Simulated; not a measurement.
## Magnetic state of CrB2 from several starts

Wanted: the moments of CrB2 and the energy of each order that was tried.

Program: an electronic-structure code. Level of theory: PBEsol; plane-wave spin-polarised DFT, collinear, default PAW files, self-consistent single point. Results are calculated unless marked as measured.

## 1. Set-up

It takes space group P6/mmm (No. 191, hexagonal). Conventional cell: a = 2.970 Å, b = 2.970 Å, c = 3.070 Å, α = 90.00°, β = 90.00°, γ = 120.00°. Nearest to Cr lie 12 B at 2.30 Å. Nearest to B lie 3 B at 1.71 Å and 6 Cr at 2.30 Å. Farther neighbours are not listed.

## 2. Start 1: ferro +

The first start has every moment pointing the same way.

File input.yaml:

```yaml
crystal:
  lattice:
    - [2.97, 0.0, 0.0]
    - [-1.485, 2.5720954492, 0.0]
    - [0.0, 0.0, 3.07]
  atoms:
    - { symbol: Cr, position: [0.0, 0.0, 0.0], spin: 2.5 }
    - { symbol: B, position: [0.3333333333, 0.6666666667, 0.5] }
    - { symbol: B, position: [0.6666666667, 0.3333333333, 0.5] }
magnetization:
  spin_polarized: true
kpoints:
  mp_grid: { grid: [18, 18, 14] }
hamiltonian:
  xc: pbesol
scf:
  occupations: { method: fermi_dirac, width: 0.15 }
  lower_state_search: "off"
checkpoint:
  write: ground.run
  compress: false
  write_wavefunctions: false
  write_every: 100000
```

Command:

```
dft run input.yaml --threads 2 --pin off --max-ram 5120MiB --backend cpu --events-out ev --progress --plain --runs-dir out
```

Numbers of over 12 decimals in the logs are rounded to 6 here.

What it wrote:

```text
Engine: dft, aarch64-unknown-linux-gnu
Pseudopotentials: kind: paw
Pseudopotential: Cr, paw, valence charge 14, recommended cutoff 420 eV (normal), Cr.paw
Pseudopotential: B, paw, valence charge 3, recommended cutoff 420 eV (normal), B.paw
Functional definition: PBEsol
  exchange = pbesol_x
  correlation = pbesol_c
Crystal: 3 atoms, lattice volume = 23.452 Å³
Basis set: ecut = 420 eV, 443 PW (Γ)
Bands: 16, of which v1, the nominal top of the filled ones, is band 10 counted from 1 (9 counted from 0)
Symmetry: 24 space group operations
Space group: P6/mmm (ITA 191), of the structure as read, at distance tolerance 2.9e-5 Å
Magnetic group: BNS 191.233 (UNI 1463), of the structure as read, at distance tolerance 2.9e-5 Å
k-points: 296 of 4536
Non-local potential: Cr, projectors of the file, l = 0: 3, l = 1: 2, l = 2: 3, l = 3: 1
Non-local potential: B, projectors of the file, l = 0: 2, l = 1: 2, l = 2: 1
PAW form: soft (Blöchl's): semilocal exchange-correlation on the pseudo side does not see the compensation charge
PAW frozen core: Cr, regenerated for the run's functional, and the local potential with it (the file was generated under x = pbe(κ = 0.804, μ = 0.219515), c = pbe(β = 0.066725))
PAW frozen core: B, regenerated for the run's functional, and the local potential with it (the file was generated under x = pbe(κ = 0.804, μ = 0.219515), c = pbe(β = 0.066725))
PAW one-centre angular grid: Cr, 590 points (default); XC on 64 Gauss nodes
PAW one-centre angular grid: B, 110 points (default); XC on 64 Gauss nodes
Initial density: superposition of atomic densities (chi_scale 0.1, normalization cell)
Starting moments: Σ|m| = 2.5 μB on 1 of 3 sites
Initial wavefunctions: pseudopotential atomic-orbital guess
Functional: x = pbesol(κ = 0.804, μ = 0.123457), c = pbesol(β = 0.046)
SCF iter   1: F=—  HF=-3661.428737 eV  |F-HF|=—  |Δ(HF+E_count)|=         —  Δρ=2.75e-1 (↑2.75e-1 ↓8.25e-2)  dr2=3.39e1  dr2_m=2.96e0  M=0.952 μB ∫|m|=1.009 μB  β_m=0.30  ethr=3.10e-3  ⟨swp⟩=4.4  Hψ=39927  notcnv=0
preconditioner: auto → none  [metal: Δε(μ)=0.004 eV  Ē_g=11.439 eV  σ=0.150 eV  W_gap=0.01  n_scr=8 (ndim 8)  ℏωp=26.6 eV  f_vac=0.000  D(μ)=1.57/eV (n_scr^D=20)  sad-step TF]
SCF iter   2: F=—  HF=-3656.278141 eV  |F-HF|=—  |Δ(HF+E_count)|=    5.15e0  Δρ=7.20e-2 (↑7.20e-2 ↓4.24e-2)  dr2=3.07e0  dr2_m=3.19e-1  M=1.493 μB ∫|m|=1.554 μB  β_m=0.30  ethr=3.10e-3  ⟨swp⟩=3.0  Hψ=26071  notcnv=0
SCF iter   3: F=—  HF=-3655.669948 eV  |F-HF|=—  |Δ(HF+E_count)|=   6.08e-1  Δρ=3.58e-2 (↑1.86e-2 ↓3.58e-2)  dr2=1.57e-1  dr2_m=9.04e-2  M=1.532 μB ∫|m|=1.658 μB  β_m=1.00  ethr=3.10e-3  ⟨swp⟩=2.0  Hψ=17092  notcnv=0
SCF iter   4: F=—  HF=-3655.644738 eV  |F-HF|=—  |Δ(HF+E_count)|=   2.52e-2  Δρ=1.11e-2 (↑1.11e-2 ↓5.88e-3)  dr2=2.28e-2  dr2_m=1.11e-2  M=1.435 μB ∫|m|=1.579 μB  β_m=0.30  ethr=7.84e-4  ⟨swp⟩=2.0  Hψ=21149  notcnv=0
SCF iter   5: F=—  HF=-3655.658213 eV  |F-HF|=—  |Δ(HF+E_count)|=   1.35e-2  Δρ=1.08e-2 (↑3.38e-3 ↓1.08e-2)  dr2=3.25e-2  dr2_m=6.27e-3  M=1.421 μB ∫|m|=1.573 μB  β_m=0.30  ethr=1.14e-4  ⟨swp⟩=2.0  Hψ=17216  notcnv=0
Mixer restart at iter 5: flushing history
spin-set hold released at iteration 5 (site moments contracting): the magnetisation degrees of freedom join the quasi-Newton model from the next iteration; the mixer history was flushed
SCF iter   6: F=—  HF=-3655.662430 eV  |F-HF|=—  |Δ(HF+E_count)|=   4.22e-3  Δρ=1.12e-2 (↑1.12e-2 ↓4.79e-3)  dr2=1.50e-2  dr2_m=1.32e-2  M=1.382 μB ∫|m|=1.514 μB  β_m=0.36  ethr=1.14e-4  ⟨swp⟩=2.7  Hψ=17940  notcnv=0
SCF iter   7: F=—  HF=-3655.666052 eV  |F-HF|=—  |Δ(HF+E_count)|=   3.62e-3  Δρ=9.62e-3 (↑2.89e-3 ↓9.62e-3)  dr2=1.55e-2  dr2_m=7.40e-3  M=1.367 μB ∫|m|=1.505 μB  β_m=0.09  ethr=7.52e-5  ⟨swp⟩=2.6  Hψ=17831  notcnv=0
SCF iter   8: F=—  HF=-3655.667216 eV  |F-HF|=—  |Δ(HF+E_count)|=   1.16e-3  Δρ=6.75e-3 (↑6.24e-3 ↓6.75e-3)  dr2=1.60e-4  dr2_m=8.98e-3  M=1.339 μB ∫|m|=1.465 μB  β_m=0.29  ethr=7.52e-5  ⟨swp⟩=1.5  Hψ=10390  notcnv=0
SCF iter   9: F=—  HF=-3655.675408 eV  |F-HF|=—  |Δ(HF+E_count)|=   8.19e-3  Δρ=4.12e-3 (↑4.12e-3 ↓4.01e-3)  dr2=3.22e-5  dr2_m=3.53e-3  M=1.232 μB ∫|m|=1.332 μB  β_m=0.53  ethr=8.00e-7  ⟨swp⟩=2.1  Hψ=16791  notcnv=0
SCF iter  10: F=—  HF=-3655.679238 eV  |F-HF|=—  |Δ(HF+E_count)|=   3.83e-3  Δρ=1.08e-3 (↑1.08e-3 ↓5.00e-4)  dr2=7.38e-5  dr2_m=1.30e-4  M=1.087 μB ∫|m|=1.152 μB  β_m=0.77  ethr=1.61e-7  ⟨swp⟩=3.0  Hψ=19154  notcnv=0
SCF iter  11: F=—  HF=-3655.679410 eV  |F-HF|=—  |Δ(HF+E_count)|=   1.72e-4  Δρ=2.78e-4 (↑2.78e-4 ↓2.01e-4)  dr2=1.20e-5  dr2_m=9.51e-6  M=1.055 μB ∫|m|=1.114 μB  β_m=0.88  ethr=1.61e-7  ⟨swp⟩=2.1  Hψ=16656  notcnv=0
SCF iter  12: F=—  HF=-3655.679428 eV  |F-HF|=—  |Δ(HF+E_count)|=   1.79e-5  Δρ=1.85e-4 (↑1.85e-4 ↓7.80e-5)  dr2=6.80e-6  dr2_m=1.58e-6  M=1.050 μB ∫|m|=1.108 μB  β_m=0.79  ethr=5.98e-8  ⟨swp⟩=2.0  Hψ=15607  notcnv=0
SCF iter  13: F=—  HF=-3655.679427 eV  |F-HF|=—  |Δ(HF+E_count)|=   1.08e-6  Δρ=5.71e-5 (↑5.71e-5 ↓3.55e-5)  dr2=1.29e-6  dr2_m=1.61e-7  M=1.048 μB ∫|m|=1.106 μB  β_m=0.87  ethr=3.40e-8  ⟨swp⟩=2.2  Hψ=14373  notcnv=0
iter 14 did not close the SCF: its close was put off for a magnetic moment that had not settled (scf_convergence_deferred on its scf_iter line)
SCF iter  14: F=-3655.679427 eV  HF=-3655.679427 eV  |F-HF|=6.98e-9  |Δ(HF+E_count)|=   4.49e-8  Δρ=8.50e-6 (↑7.93e-6 ↓8.50e-6)  dr2=1.21e-8  dr2_m=1.04e-8  M=1.048 μB ∫|m|=1.107 μB  β_m=0.89  ethr=5.00e-10  ⟨swp⟩=1.1  Hψ=25647  notcnv=0
SCF iter  15: F=-3655.679427 eV  HF=-3655.679427 eV  |F-HF|=7.32e-10  |Δ(HF+E_count)|=   1.14e-8  Δρ=2.83e-6 (↑2.83e-6 ↓2.20e-6)  dr2=1.54e-9  dr2_m=1.04e-9  M=1.048 μB ∫|m|=1.107 μB  ethr=6.03e-11  ⟨swp⟩=1.0  Hψ=27140  notcnv=0
SCF 1 converged in 15 iterations: F = -3655.679427 eV  dr2 = 1.54e-9
  greatest PAW one-centre occupation: 1.000 electrons in one spin orbital (limit 2), on the Cr atom at site 0 (counted from 0), in its partial waves of l = 0
SCF converged after 15 iterations
Magnetization: 1.0483 μB (10.5242 up, 9.4758 down)
Absolute magnetization: 1.1069 μB (∫|ρ↑−ρ↓|, with the PAW one-centre terms)
Spin contamination: 0.0137 ħ² per cell (⟨S²⟩ above its minimum at these occupations)
Per-site moments (μB) at R_I (Å): [(0.983607, 0.949335), (-0.00824422, 0.707326), (-0.00824422, 0.707326)]
Free energy (F): -3655.679427 eV
Harris-Foulkes:  -3655.679427 eV  (|F-HF|=7.32e-10)
Internal energy: -3655.523583 eV  (E = F + TS)
E sigma→0 (E₀):  -3655.601505 eV
Entropy (-TS):   -0.155844 eV (-51.948 meV/atom)
Fermi energy:    16.414742 eV
--- Per-component energies (eV) ---
  E_band       = -139.377942
  E_kinetic    = 445.112810
  E_local      = -1464.650575  (includes V_loc(G=0)·N_el)
  E_nonlocal   = 103.440370
  E_hartree    = 639.162022
  E_xc         = -204.446766
  E_vxc        = -256.215696  (∫ρ·V_xc dr)
  E_paw        = -1318.977529  (= ΣΔE_a)
  E_vpaw       = -245.389822  (= ΣTr[D̂ρ^β])
  E_aug_tail   = 0.000395  (compensation charges beyond the density's cutoff)
  E_ewald      = -1855.353730
  E_core_change = 0.189421  (= ΣΔE_core)
  E_smearing   = -0.155844  (= −TS)
  E_closure    = 0.000000  (closes the sum)
  Σ components = -3655.679427   (vs F -3655.679427, Δ=0.00e0)
```

It took 8.2 s on 2 threads of Arm Neoverse V2, shared host; peak memory 0.42 GiB.

In the SCF lines HF is the Harris–Foulkes energy and dr2 the Hartree energy of the density residual, in eV; the loop may stop once dr2 is under the threshold and the program's other checks hold. Hψ counts applications of the Hamiltonian.

Site moment by atom:

| atom | site moment (μB) |
| --- | --- |
| Cr1 | 0.984 |
| B2 | -0.008 |
| B3 | -0.008 |

The run ends ferromagnetic, with moments up to 0.984 μB.

## 3. Run 2 (antiferro q=(0,1/2,0) +−)

Wavevectors q are in fractions of the reciprocal vectors of the first cell as typed.

Now an order with opposed moments, at the same cutoff and smearing.

This order needs a doubled cell of 6 atoms.

input.yaml, the sections that differ from step 2:

```yaml
crystal:
  lattice:
    - [2.97, 0.0, 0.0]
    - [-2.97, 5.1441908984, 0.0]
    - [0.0, 0.0, 3.07]
  atoms:
    - { symbol: Cr, position: [0.0, 0.0, 0.0], spin: 2.5 }
    - { symbol: Cr, position: [0.0, 0.5, 0.0], spin: -2.5 }
    - { symbol: B, position: [0.3333333333, 0.3333333334, 0.5] }
    - { symbol: B, position: [0.3333333333, 0.8333333333, 0.5] }
    - { symbol: B, position: [0.6666666667, 0.1666666666, 0.5] }
    - { symbol: B, position: [0.6666666667, 0.6666666666, 0.5] }
kpoints:
  mp_grid: { grid: [18, 9, 14] }
# magnetization, hamiltonian, scf, checkpoint: as in step 2
```

What it wrote:

```text
[...]
Crystal: 6 atoms, lattice volume = 46.904 Å³
Basis set: ecut = 420 eV, 895 PW (Γ)
Bands: 29, of which v1, the nominal top of the filled ones, is band 20 counted from 1 (19 counted from 0)
Symmetry: 8 space group operations
[...]
k-points: 400 of 2268
[...]
Starting moments: Σ|m| = 5 μB on 2 of 6 sites
Starting magnetic order: antiferromagnet; a translation exchanges its spin sublattices: spin-degenerate at every k-point
[...]
WARN: the translation (0, 0.5, 0) carries every atom to within crystal.symmetry.tolerance of an atom of its element with the starting moment reversed, but both spin channels are solved: site 2 translated lies 7.07e-11 (fractional; 2.57e-10 Å) from site 3 (counted from 0 in this solve's list of atoms, which can differ from the deck's where the deck declares a space group, asks for a supercell or sets defects), and one [...]
SCF iter   1: F=—  HF=-7322.948025 eV  |F-HF|=—  |Δ(HF+E_count)|=         —  Δρ=2.01e-1 (↑2.01e-1 ↓2.01e-1)  dr2=6.75e1  dr2_m=5.54e0  M=-0.000 μB ∫|m|=2.161 μB  β_m=0.30  ethr=3.10e-3  ⟨swp⟩=5.5  Hψ=92062  notcnv=0
[...]
spin=Collinear: Kerker preconditioning applied to the charge; magnetization (m = ρ↑ − ρ↓) channel mixes plain (no charge-response kernel on spin).
SCF iter   2: F=—  HF=-7312.629440 eV  |F-HF|=—  |Δ(HF+E_count)|=    1.03e1  Δρ=5.91e-2 (↑5.90e-2 ↓5.91e-2)  dr2=6.30e0  dr2_m=6.20e-1  M=0.000 μB ∫|m|=3.256 μB  β_m=0.30  ethr=3.10e-3  ⟨swp⟩=3.9  Hψ=63057  notcnv=0
[...]
SCF iter  15: F=-7311.401185 eV  HF=-7311.401185 eV  |F-HF|=1.55e-9  |Δ(HF+E_count)|=   3.97e-8  Δρ=3.47e-6 (↑3.47e-6 ↓2.00e-6)  dr2=4.23e-9  dr2_m=2.50e-9  M=-0.000 μB ∫|m|=2.562 μB  ethr=2.50e-10  ⟨swp⟩=2.1  Hψ=42797  notcnv=0
SCF 1 converged in 15 iterations: F = -7311.401185 eV  dr2 = 4.23e-9
[...]
SCF converged after 15 iterations
Magnetization: -0.0001 μB (20.0000 up, 20.0000 down)
Absolute magnetization: 2.5632 μB (∫|ρ↑−ρ↓|, with the PAW one-centre terms)
[...]
Per-site moments (μB) at R_I (Å): [(1.107433, 0.949335), (-1.107498, 0.949335), (0.00619134, 0.707326), (-0.0061886, 0.707326), (-0.0061886, 0.707326), (0.00619134, 0.707326)]
Free energy (F): -7311.401185 eV
[...]
Internal energy: -7311.147940 eV  (E = F + TS)
E sigma→0 (E₀):  -7311.274562 eV
Entropy (-TS):   -0.253244 eV (-42.207 meV/atom)
Fermi energy:    16.446318 eV
[...]
```

Run time: 35 s. Hardware: 2 threads; peak memory 0.93 GiB.

Site moment by atom:

| atom | site moment (μB) |
| --- | --- |
| Cr1 | 1.11 |
| Cr2 | -1.11 |
| B3 | 0.01 |
| B4 | -0.01 |
| B5 | -0.01 |
| B6 | 0.01 |

The run ends antiferromagnetic, with moments up to 1.11 μB, 7.06 meV an atom below the first run in free energy.

## 4. Start 3: antiferro q=(0,0,1/2) +−

The density is converged from the given moments; the state reached depends on that start.

The cell is doubled to 6 atoms to hold this order.

This run holds the same structure in another cell (b 5.940 → 2.970 Å, c 3.070 → 6.140 Å).

input.yaml, the sections that differ from step 3:

```yaml
crystal:
  lattice:
    - [2.97, 0.0, 0.0]
    - [-1.485, 2.5720954492, 0.0]
    - [0.0, 0.0, 6.14]
  atoms:
    - { symbol: Cr, position: [0.0, 0.0, 0.0], spin: 2.5 }
    - { symbol: Cr, position: [0.0, 0.0, 0.5], spin: -2.5 }
    - { symbol: B, position: [0.3333333333, 0.6666666667, 0.25] }
    - { symbol: B, position: [0.3333333333, 0.6666666667, 0.75] }
    - { symbol: B, position: [0.6666666667, 0.3333333333, 0.25] }
    - { symbol: B, position: [0.6666666667, 0.3333333333, 0.75] }
kpoints:
  mp_grid: { grid: [18, 18, 7] }
# magnetization, hamiltonian, scf, checkpoint: as in step 3
```

What it wrote:

```text
[...]
Crystal: 6 atoms, lattice volume = 46.904 Å³
Basis set: ecut = 420 eV, 909 PW (Γ)
Bands: 29, of which v1, the nominal top of the filled ones, is band 20 counted from 1 (19 counted from 0)
[... 1 set-up line as in the run before ...]
[...]
k-points: 148 of 2268
[...]
Starting moments: Σ|m| = 5 μB on 2 of 6 sites
[...]
Per-site moments (μB) at R_I (Å): [(1.081963, 0.949335), (-1.081248, 0.949335), (-7.233882820207247e-6, 0.707326), (-7.2338828201845255e-6, 0.707326), (-7.2338828202093665e-6, 0.707326), (-7.233882820190424e-6, 0.707326)]
Free energy (F): -7311.332645 eV
[...]
Internal energy: -7310.989504 eV  (E = F + TS)
E sigma→0 (E₀):  -7311.161074 eV
Entropy (-TS):   -0.343141 eV (-57.190 meV/atom)
Fermi energy:    16.415425 eV
[...]
[key lines of the parts left out:]
SCF converged after 17 iterations
Magnetization: 0.0007 μB (20.0004 up, 19.9996 down)
```

Run time: 16 s. Hardware: 2 threads; peak memory 0.53 GiB; 31 s of CPU time.

Site moment by atom:

| atom | site moment (μB) |
| --- | --- |
| Cr1 | 1.08 |
| Cr2 | -1.08 |
| B3 | 0.00 |
| B4 | 0.00 |
| B5 | 0.00 |
| B6 | 0.00 |

The run ends antiferromagnetic, with moments up to 1.08 μB, 4.37 meV an atom above the first run in free energy.

## 5. Run 4 (antiferro q=(0,1/2,1/2) +−)

The density is converged from the given moments; the state reached depends on that start.

The cell is doubled to 6 atoms to hold this order.

This run holds the same structure in another cell (b 2.970 → 5.940 Å, c 6.140 → 4.272 Å, α 90.0 → 45.9°, β 90.0 → 110.3°).

input.yaml, the sections that differ from step 4:

```yaml
crystal:
  lattice:
    - [2.97, 0.0, 0.0]
    - [-2.97, 5.1441908984, 0.0]
    - [-1.485, 2.5720954492, 3.07]
  atoms:
    - { symbol: Cr, position: [0.0, 0.0, 0.0], spin: 2.5 }
    - { symbol: Cr, position: [0.0, 0.5, 0.0], spin: -2.5 }
    - { symbol: B, position: [0.3333333333, 0.0833333333, 0.5] }
    - { symbol: B, position: [0.3333333333, 0.5833333333, 0.5] }
    - { symbol: B, position: [0.6666666667, 0.9166666666, 0.5] }
    - { symbol: B, position: [0.6666666667, 0.4166666666, 0.5] }
kpoints:
  mp_grid: { grid: [17, 17, 17] }
# magnetization, hamiltonian, scf, checkpoint: as in step 4
```

What it wrote:

```text
[...]
Crystal: 6 atoms, lattice volume = 46.904 Å³
Basis set: ecut = 420 eV, 907 PW (Γ)
Bands: 29, of which v1, the nominal top of the filled ones, is band 20 counted from 1 (19 counted from 0)
[... 1 set-up line as in the run before ...]
[...]
k-points: 729 of 4913
[...]
Starting moments: Σ|m| = 5 μB on 2 of 6 sites
[...]
Per-site moments (μB) at R_I (Å): [(1.000731, 0.949335), (-1.000731, 0.949335), (2.7566471289806095e-17, 0.707326), (-3.4475255819416396e-17, 0.707326), (5.777790826272096e-17, 0.707326), (-5.245379002852546e-17, 0.707326)]
Free energy (F): -7311.328655 eV
[...]
Internal energy: -7311.025199 eV  (E = F + TS)
E sigma→0 (E₀):  -7311.176927 eV
Entropy (-TS):   -0.303456 eV (-50.576 meV/atom)
Fermi energy:    16.507257 eV
[...]
[key lines of the parts left out:]
SCF converged after 14 iterations
Magnetization: 0.0000 μB (20.0000 up, 20.0000 down)
```

Run time: 38 s. Hardware: 2 threads; peak memory 1.3 GiB; 76 s of CPU time.

The run ends antiferromagnetic, with moments up to 1.00 μB, 5.03 meV an atom above the first run in free energy.

## 6. The states side by side

Lowest of the starts tried; no proof of the ground state. Ranking, by row:

| typed order | final state | order kept | energy over the lowest (meV an atom) | energy (meV a magnetic atom) | largest moment (μB) | net moment (μB a cell) | atoms |
| --- | --- | --- | --- | --- | --- | --- | --- |
| antiferro q=(0,1/2,0) +- | antiferromagnetic | yes | 0 | 0 | 1.107 | 0 | 6 |
| ferro + | ferromagnetic | yes | 7.055 | 21.16 | 0.984 | 1.048 | 3 |
| antiferro q=(0,0,1/2) +- | antiferromagnetic | yes | 11.42 | 34.27 | 1.082 | 0.001 | 6 |
| antiferro q=(0,1/2,1/2) +- | antiferromagnetic | yes | 12.09 | 36.27 | 1.001 | 0 | 6 |

## 7. Results

| Property | Result |
| --- | --- |
| lowest state found | antiferromagnetic (typed antiferro q=(0,1/2,0) +−) |
| largest site moment in that state | 1.11 μB |
| net moment a cell in that state | 0 μB |
| next state | ferromagnetic, 21.2 meV a magnetic atom higher |

In words: Of the runs that finished, the antiferromagnetic state from the start «antiferro q=(0,1/2,0) +−» lies lowest, with moments up to 1.11 μB, 21 meV a magnetic atom below the next, a ferromagnetic state. These are free energies at a smearing of 0.15 eV; extrapolated to zero width the step to the next state is 35.8 meV a magnetic atom.

**Limits.** The k meshes of the cells are not all equivalent, which blurs small differences. Only free energies at a smearing of 0.15 eV are compared; with states at the Fermi level the differences shift at zero width. Only 4 distinct end states were reached, which is no proof of the ground state: further patterns and wavevectors are not in the ranking. The cell is a database entry; whether it is the phase that this substance takes at low temperature was not checked, so the results belong to this structure alone. The program's own search for lower states was off in the run that this rests on.

[Logs and program files are shortened in this print: banners, set-up blocks, solver, clock and traceback lines can be left out without a mark of their own.]

[Logs are printed without paths, hosts, clocks, repeated set-up lines and the standing remarks that a program may print on its own settings, such as how far it seeks lower states.]

[Hosts, paths, dates, database ids (printed as entryN), source tags and the programs' standing remarks are cut or masked in the printed files.]

[Where a cell is said to come from a database of computed structures, the database is the Materials Project.]
